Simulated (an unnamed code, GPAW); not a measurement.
# Cost against accuracy in the optics of IrSI (model structure), part 2 of 2

Settings are changed, step by step, from a base run on IrSI (model structure). The structure is a model built here, which may or may not match a known phase. The cell is first relaxed with the unnamed code.

GPAW 26.7.0; DFT, RPBE, plane-wave PAW (GPAW data sets), scalar-relativistic, RPA, optical limit.

So far. Step 3 (Ground state): There is a gap, 0.77 eV on this mesh (points off the mesh can give less), so no carriers' term is needed. Step 6 (Scissors of 1 eV): The static polarisability goes from 6.84 to 5.00 Å.

## (7) Fewer bands

How many empty bands does the window need?

File df.py:

```python
from gpaw.response.df import DielectricFunction

df = DielectricFunction('full.gpw', frequencies={'type': 'nonlinear', 'domega0': 0.03, 'omega2': 8},
                        ecut=50,
                        eta=0.1,
                        nbands=20,
                        truncation='2D',
                        txt='df.txt')
for direction in ['x']:
    df.get_polarizability(xc='RPA', direction=direction, filename=f'df_{direction}.csv')
```

Command:

```
$ OMP_NUM_THREADS=1 python df.py
```

Numbers of over 12 decimals in the logs are rounded to 6 here.

The program printed:

```text
Using integrator: PointIntegrator
NonLinearFrequencyDescriptor(from 0.000 to 57.067 eV, 482 points)
Nonperiodic BCs:  [False False  True]
Using integrator: PointIntegrator
NonLinearFrequencyDescriptor(from 0.000 to 57.067 eV, 482 points)
Nonperiodic BCs:  [False False  True]

Calculating chi0 body with:
    Ground state adapter containing:
    Number of spins: 1
    Number of kpoints: 324
    Number of irreducible kpoints: 164
    Number of completely occupied states: 14
    Number of partially occupied states: 14

    Linear response parametrization:
    q_c: [0.0, 0.0, 0.0]
[...]
Calculating chi0 optical extensions with:
    Ground state adapter containing:
    Number of spins: 1
    Number of kpoints: 324
    Number of irreducible kpoints: 164
    Number of completely occupied states: 14
    Number of partially occupied states: 14

    Linear response parametrization:
    Number of frequency points: 482
    Planewave cutoff: 50.0
    Number of bands: 20
    Number of planewaves: 177
    Broadening (eta): 0.1
Integrating chi0 head and wings.

Symmetries of q_c:
    Direct symmetries (Uq -> q): 1
    Indirect symmetries (TUq -> q): 1
In total 2 allowed symmetries.

164 groups of equivalent kpoints. 49.382716% reduction.

Integral kind: spectral function wings
```

Numbers from this step:

| Quantity | Value |
| --- | --- |
| static polarisability along x | 6.452 Å |

The runs together. Absorbance of the free sheet against photon energy; read off at these points:

```tsv
photon energy (eV)	base run (%)	fewer bands (%)
0.000	0	0
0.250	0.0116	0.0116
0.500	0.0530	0.0530
0.750	0.154	0.154
1.000	0.443	0.442
1.250	1.96	1.95
1.500	8.51	8.49
1.750	7.60	7.64
2.000	9.06	9.10
2.250	10.4	10.5
2.500	8.18	8.24
2.750	11.0	11.1
3.000	7.35	7.48
3.250	7.35	7.46
3.500	3.97	4.03
3.750	2.69	2.71
4.000	7.98	8.06
4.250	10.9	11.0
4.500	11.3	11.3
4.562	11.8	11.8
4.750	9.61	9.73
5.000	9.27	9.44
5.250	9.50	9.75
5.416	11.0	11.4
5.500	10.5	10.8
5.750	9.38	-
6.000	8.79	-
6.250	10.7	-
6.441	12.4	-
6.500	12.1	-
6.750	9.64	-
7.000	9.60	-
7.210	11.6	-
7.250	11.4	-
7.500	8.33	-
7.750	8.02	-
8.000	7.51	-
8.250	7.95	-
8.500	8.11	-
8.750	8.83	-
9.000	8.90	-
9.250	8.77	-
9.500	9.55	-
9.750	9.86	-
```

The static polarisability goes from 6.84 to 6.45 Å.

## (8) Local-field cutoff, 100 eV

The size of the dielectric matrix is changed.

File df.py:

```python
from gpaw.response.df import DielectricFunction

df = DielectricFunction('full.gpw', frequencies={'type': 'nonlinear', 'domega0': 0.03, 'omega2': 8},
                        ecut=100,
                        eta=0.1,
                        nbands=33,
                        truncation='2D',
                        txt='df.txt')
for direction in ['z']:
    df.get_polarizability(xc='RPA', direction=direction, filename=f'df_{direction}.csv')
```

Command:

```
$ OMP_NUM_THREADS=1 python df.py
```

The program printed:

```text
Using integrator: PointIntegrator
NonLinearFrequencyDescriptor(from 0.000 to 62.602 eV, 493 points)
Nonperiodic BCs:  [False False  True]
Using integrator: PointIntegrator
NonLinearFrequencyDescriptor(from 0.000 to 62.602 eV, 493 points)
Nonperiodic BCs:  [False False  True]

Calculating chi0 body with:
    Ground state adapter containing:
    Number of spins: 1
    Number of kpoints: 324
    Number of irreducible kpoints: 164
    Number of completely occupied states: 14
    Number of partially occupied states: 14

    Linear response parametrization:
    q_c: [0.0, 0.0, 0.0]
[...]
Calculating chi0 optical extensions with:
    Ground state adapter containing:
    Number of spins: 1
    Number of kpoints: 324
    Number of irreducible kpoints: 164
    Number of completely occupied states: 14
    Number of partially occupied states: 14

    Linear response parametrization:
    Number of frequency points: 493
    Planewave cutoff: 100.0
    Number of bands: 33
    Number of planewaves: 457
    Broadening (eta): 0.1
Integrating chi0 head and wings.

Symmetries of q_c:
    Direct symmetries (Uq -> q): 1
    Indirect symmetries (TUq -> q): 1
In total 2 allowed symmetries.

164 groups of equivalent kpoints. 49.382716% reduction.

Integral kind: spectral function wings
```

The Im polarisability per area has structure finer than the step of the table below, so its rows give means over 0.25 eV, whole bins alone (the curve runs from 0 to 9.82 eV). Peaks (eV: height): base run 1.876: 0.0885, 7.267: 0.105, 8.578: 0.117, 9.218: 0.121; local-field cutoff, 100 eV 1.876: 0.0863, 7.267: 0.104, 9.284: 0.121.

The runs together. Im polarisability per area against photon energy; means over each step:

```tsv
photon energy (eV)	base run (Å)	local-field cutoff, 100 eV (Å)
0.25	7.0e-4	6.5e-4
0.50	0.00160	0.00148
0.75	0.00317	0.00291
1.00	0.00762	0.00682
1.25	0.0311	0.0270
1.50	0.0634	0.0569
1.75	0.0802	0.0765
2.00	0.0725	0.0728
2.25	0.0492	0.0493
2.50	0.0280	0.0290
2.75	0.0247	0.0249
3.00	0.0212	0.0237
3.25	0.0178	0.0189
3.50	0.0208	0.0212
3.75	0.0145	0.0147
4.00	0.0126	0.0123
4.25	0.0141	0.0140
4.50	0.0220	0.0219
4.75	0.0352	0.0350
5.00	0.0615	0.0615
5.25	0.0630	0.0629
5.50	0.0655	0.0651
5.75	0.0703	0.0697
6.00	0.0770	0.0778
6.25	0.0723	0.0723
6.50	0.0815	0.0809
6.75	0.0905	0.0901
7.00	0.0865	0.0860
7.25	0.101	0.100
7.50	0.0906	0.0904
7.75	0.0754	0.0751
8.00	0.0638	0.0629
8.25	0.0728	0.0714
8.50	0.105	0.103
8.75	0.107	0.106
9.00	0.108	0.109
9.25	0.117	0.118
9.50	0.104	0.105
```

## (9) Runs side by side

Missteps, static runs and runs along another axis are left out of this table.

The runs compared:

```tsv
no.	run	static polarisability along x (Å)
1	dielectric function, RPA	6.843
2	scissors of 1 eV	5.001
3	fewer bands	6.452
```

## (10) Summary of results

| Item | Value |
| --- | --- |
| static polarisability along x | 6.84 Å |

**Reading.** The static polarisability moves most in “scissors of 1 eV” (-27 %) and “fewer bands” (-6 %). On the mesh the gap is 0.65 eV and the least direct gap 1.26 eV, so on this mesh the band edges lie at different points. Across the runs of step 9 the static polarisability along x runs from 5.00 Å (scissors of 1 eV) to 6.84 Å (dielectric function, RPA). Excitons and phonon-assisted transitions are missing; RPBE gaps are as a rule too small, which pulls the onset down and the polarisability up. Spin-orbit coupling is left out although heavy atoms are present. The curves end at 10 eV, about where the summed bands run out. GPAW gives the polarisability directly, with the Coulomb interaction cut off across the sheet. In this version of GPAW the matrix elements of the optical limit are incomplete, which can lower ε − 1 by up to a tenth where first-row anions or d states rule, and shift it by more in d metals. In the base run the sum runs over mesh points 0.11 Å⁻¹ apart with no interpolation, so peaks are partly noise of the mesh; over so small a direct gap single mesh points weigh heavily, so ε∞, n and their changes from run to run can be far off. Besides steps told in other documents, this task had 2 runs with a known fault of program or setting; those not told in a step above aren't shown.

[Machine, clock and banner lines and Python warnings are left out of the logs.]

[Logs are printed without paths, hosts, clocks, repeated set-up lines and the standing remarks that a program may print on its own settings, such as how far it seeks lower states.]

[Hosts, paths, dates, database ids (printed as entryN), source tags and the programs' standing remarks are cut or masked in the printed files.]
